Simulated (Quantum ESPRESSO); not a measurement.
## HfO2: electronic free energy of the static lattice less the lowest against volume, fitted and tested on a withheld row

System: HfO2, 1 Hf and 2 O in the cell, space group Fm-3m. From the study “HfO2 (Fm-3m): pressure coefficients of the zone-centre modes”.

Method: DFT PBEsol, scalar-relativistic, plane waves, PseudoDojo norm-conserving pseudopotentials (Quantum ESPRESSO 7.5). Settings shared by all rows: cutoff 92 Ry, 8×8×8 k-mesh, fixed occupations, SCF threshold 1.00e-12 Ry.

Each row is one run; the cell is scaled evenly and the fractional positions agree within 0.0002.

The table, with one value held back (times on 4 MPI ranks of Arm Neoverse V1, shared host):

```tsv
volume (Å³/atom)	electronic free energy of the static lattice less the lowest (meV/atom)	time
9.8892	39.17	21 s
10.006	26.12	24 s
10.129	15.33	17 s
10.261	?	21 s
10.402	1.87	24 s
10.553	0.00	21 s
10.717	2.07	24 s
```

**Question.** Fit the rows given and predict the electronic free energy of the static lattice less the lowest at volume = 10.261 Å³/atom.

**Law.** Energy against volume follows the Birch–Murnaghan form, which is a polynomial in the Eulerian strain: third order, a cubic in t = (V/10.261)^(−2/3) − 1. In symbols, E = c0 + c1 t + c2 t² + c3 t³, with electronic free energy of the static lattice less the lowest in meV/atom.

**Fit.** Least squares on 6 rows gives c0 = 7.1295, c1 = 769.147, c2 = 20753 and c3 = 968.878.

```tsv
volume (Å³/atom)	t	computed	fit	computed − fit
9.8892	0.02491	39.17	39.181	-0.011
10.006	0.016918	26.12	26.087	0.033
10.129	0.0086692	15.33	15.358	-0.028
10.402	-0.0090573	1.87	1.865	0.005
10.553	-0.018533	0.00	-0.003	0.003
10.717	-0.028571	2.07	2.072	-0.002
```

The slope vanishes at t = -0.01856, so the minimum lies at V = 10.261 × (1 + t)^(−3/2) = 10.55 Å³/atom. There B = V d²E/dV² = (4/9)(1 + t)² (d²E/dt²) / V = 269 GPa.

**Prediction.** At volume = 10.261 Å³/atom, t = 0, so the law predicts 7.130 meV/atom. The computed value is 7.13 meV/atom, within one unit of its last digit of the prediction. The row lies between fitted rows, so this is an interpolation. The miss is of the size of the rounding of the printed values.

[Host names and launcher messages were left out of these logs when they were recorded.]

[Logs are printed without paths, hosts, clocks, repeated set-up lines and the standing remarks that a program may print on its own settings, such as how far it seeks lower states.]

[Hosts, paths, dates, database ids (printed as entryN), source tags and the programs' standing remarks are cut or masked in the printed files.]
